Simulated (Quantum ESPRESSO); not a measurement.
## Energy-loss spectra of NaF (Villiaumite) at finite momentum

What would EELS show for NaF (Villiaumite) at finite q?

Main program and level: Quantum ESPRESSO 7.5; DFT, PBE, plane waves with norm-conserving potentials (PseudoDojo), scalar-relativistic, Liouville-Lanczos linear response at finite momentum transfer.

Report form: the programs' logs are mostly left out.

**1. Starting point**

The structure is cubic, space group Fm-3m (No. 225). Conventional cell: a = 4.640 Å, b = 4.640 Å, c = 4.640 Å, α = 90.00°, β = 90.00°, γ = 90.00°. Na has 6 F at 2.32 Å nearest. F has 6 Na at 2.32 Å nearest. Farther neighbours and most contacts between anions are not listed.

**2. Ground state**

The self-consistent density comes first; it also tells whether there is a gap, which decides the occupations and the need for a Drude term.

This step: DFT, PBE, plane waves with norm-conserving potentials (PseudoDojo), scalar-relativistic, ground state (Quantum ESPRESSO 7.5).

The input, scf.in:

```
&control
  calculation = 'scf'
  prefix = 'x'
  outdir = './tmp'
  pseudo_dir = './'
  verbosity = 'high'
/
&system
  ibrav = 0
  nat = 2
  ntyp = 2
  ecutwfc = 90
  occupations = 'smearing'
  smearing = 'fd'
  degauss = 0.003675
  nbnd = 12
/
&electrons
  conv_thr = 1e-09
  electron_maxstep = 100
/
ATOMIC_SPECIES
  Na 1.0 Na.upf
  F 1.0 F.upf
CELL_PARAMETERS angstrom
  0.000000000000 2.320000000000 2.320000000000
  2.320000000000 0.000000000000 2.320000000000
  2.320000000000 2.320000000000 0.000000000000
ATOMIC_POSITIONS crystal
  Na 0.000000000000 0.000000000000 0.000000000000
  F 0.500000000000 0.500000000000 0.500000000000
K_POINTS automatic
  8 8 8 0 0 0
```

Launch:

```sh
mpirun -n 4 pw.x -nk 4 -in scf.in
```

Wall time 3.5 s (4 MPI ranks of Arm Neoverse V2, shared host); peak memory 0.06 GiB.

Numbers from this step:

- total energy: -141.0 Ry
- gap on the k-mesh: 6.319 eV
- direct gap on the mesh: 6.319 eV

There is a gap, 6.32 eV on this mesh (points off the mesh can give less).

**3. Ground state with the final occupations**

With the gap or the metal settled, the ground state is repeated with the fitting occupations, and the later steps take its density.

Edit scf.in of step 2 so:

```diff
@@ -12,6 +12,3 @@
   ecutwfc = 90
-  occupations = 'smearing'
-  smearing = 'fd'
-  degauss = 0.003675
-  nbnd = 12
+  occupations = 'fixed'
 /
```

Launch:

```sh
mpirun -n 4 pw.x -nk 4 -in scf.in
```

Wall time 3 s (4 MPI ranks); peak memory 0.06 GiB; 12 s of CPU time.

**4. Loss function, TDDFT**

At finite momentum transfer the loss function −Im 1/ε shows plasmons and single-particle transitions.

This step: DFT, PBE, plane waves with norm-conserving potentials (PseudoDojo), scalar-relativistic, Liouville-Lanczos linear response at finite momentum transfer (Quantum ESPRESSO 7.5).

The input, eels.in:

```
&lr_input
  prefix = 'x'
  outdir = './tmp'
  restart = .false.
/
&lr_control
  calculator = 'lanczos'
  itermax = 300
  q1 = 0.15666
  q2 = 0.0
  q3 = 0.0
  approximation = 'TDDFT'
  pseudo_hermitian = .true.
/
```

The input, spectrum.in:

```
&lr_input
  prefix = 'x'
  outdir = './tmp'
  eels = .true.
  itermax0 = 300
  itermax = 20000
  extrapolation = 'osc'
  epsil = 0.02205
  units = 1
  start = 0.0
  end = 40
  increment = 0.08
/
```

Launch:

```sh
mpirun -n 4 turbo_eels.x -nk 4 -in eels.in
turbo_spectrum.x -in spectrum.in
```

Elapsed: 1.9 min, on 4 MPI ranks; peak memory 0.14 GiB.

Read-outs, printed or worked out from the files:

```
f-sum rule violated by                                    : 81.17 %
centre of weight of the strongest loss peak in the window : 19.41 eV
```

|q| = 0.30 Å⁻¹. The momentum lies along (1.00, 0.00, 0.00); sum at mesh points, not converged in k. Loss function −Im 1/ε(q,E), q = 0.30 Å⁻¹ against energy loss; read off at these points:

| energy loss (eV) | loss function −Im 1/ε(q,E), q = 0.30 Å⁻¹ |
| --- | --- |
| 0.0 | 0 |
| 1.0 | 7.7e-4 |
| 2.0 | 0.00160 |
| 3.0 | 0.00257 |
| 4.0 | 0.00382 |
| 5.0 | 0.00562 |
| 6.0 | 0.00878 |
| 7.0 | 0.0176 |
| 8.0 | 0.0755 |
| 9.0 | 0.135 |
| 10.0 | 0.179 |
| 11.0 | 0.216 |
| 12.0 | 0.250 |
| 13.0 | 0.283 |
| 14.0 | 0.320 |
| 15.0 | 0.362 |
| 16.0 | 0.410 |
| 17.0 | 0.465 |
| 18.0 | 0.519 |
| 19.0 | 0.559 |
| 19.8 | 0.569 |
| 20.0 | 0.568 |
| 21.0 | 0.537 |
| 22.0 | 0.476 |
| 23.0 | 0.407 |
| 24.0 | 0.345 |
| 25.0 | 0.298 |
| 26.0 | 0.266 |
| 27.0 | 0.247 |
| 28.0 | 0.242 |
| 29.0 | 0.247 |
| 30.0 | 0.264 |
| 31.0 | 0.290 |
| 32.0 | 0.323 |
| 33.0 | 0.356 |
| 34.0 | 0.378 |
| 34.6 | 0.381 |
| 35.0 | 0.379 |
| 36.0 | 0.361 |
| 37.0 | 0.332 |
| 38.0 | 0.301 |
| 39.0 | 0.275 |
| 40.0 | 0.255 |

**5. Loss function, RPA**

Edit eels.in of step 4 so:

```diff
@@ -11,3 +11,3 @@
   q3 = 0.0
-  approximation = 'TDDFT'
+  approximation = 'RPA_with_CLFE'
   pseudo_hermitian = .true.
```

spectrum.in is that of step 4.

Wall time 1.9 min (4 MPI ranks); peak memory 0.14 GiB.

This step gave:

```
f-sum rule violated by : 82.11 %
```

|q| = 0.30 Å⁻¹. The momentum lies along (1.00, 0.00, 0.00); sum at mesh points, not converged in k. The loss function −Im 1/ε(q,E), q = 0.30 Å⁻¹ by energy loss; read off at these points:

| energy loss (eV) | loss function −Im 1/ε(q,E), q = 0.30 Å⁻¹ |
| --- | --- |
| 0.0 | 0 |
| 1.0 | 7.1e-4 |
| 2.0 | 0.00148 |
| 3.0 | 0.00238 |
| 4.0 | 0.00352 |
| 5.0 | 0.00515 |
| 6.0 | 0.00796 |
| 7.0 | 0.0153 |
| 8.0 | 0.0652 |
| 9.0 | 0.125 |
| 10.0 | 0.167 |
| 11.0 | 0.201 |
| 12.0 | 0.233 |
| 13.0 | 0.265 |
| 14.0 | 0.299 |
| 15.0 | 0.339 |
| 16.0 | 0.384 |
| 17.0 | 0.435 |
| 18.0 | 0.485 |
| 19.0 | 0.521 |
| 19.8 | 0.530 |
| 20.0 | 0.529 |
| 21.0 | 0.501 |
| 22.0 | 0.445 |
| 23.0 | 0.381 |
| 24.0 | 0.324 |
| 25.0 | 0.279 |
| 26.0 | 0.249 |
| 27.0 | 0.231 |
| 28.0 | 0.224 |
| 29.0 | 0.228 |
| 30.0 | 0.242 |
| 31.0 | 0.266 |
| 32.0 | 0.297 |
| 33.0 | 0.331 |
| 34.0 | 0.358 |
| 35.0 | 0.368 |
| 36.0 | 0.360 |
| 37.0 | 0.336 |
| 38.0 | 0.308 |
| 39.0 | 0.281 |
| 40.0 | 0.260 |

The centre of weight of the strongest loss peak stays at 19.4 eV, at about the same cost.

**6. What came out**

```
centre of weight of the strongest loss peak in the window (loss function, TDDFT, q = 0.30 per Å) : 19.4 eV
centre of weight of the strongest loss peak in the window (loss function, RPA, q = 0.30 per Å)   : 19.4 eV
```

What this shows: The centre of weight of the loss peak changes by under 1 % in “loss function, RPA”. At q = 0.30 Å⁻¹ the loss function has distinct maxima near 19.7 eV and 34.6 eV. Heights and fine structure depend on the k-mesh and the broadening typed, and on the length of the Lanczos chain. The window ends at 40 eV, and stronger loss can lie above it. Excitons are missing, and the PBE gap shifts the onset of loss.

[Machine, clock, banner and «Message from routine» lines are left out of the logs.]

[Logs are printed without paths, hosts, clocks, repeated set-up lines and the standing remarks that a program may print on its own settings, such as how far it seeks lower states.]

[Hosts, paths, dates, database ids (printed as entryN), source tags and the programs' standing remarks are cut or masked in the printed files.]
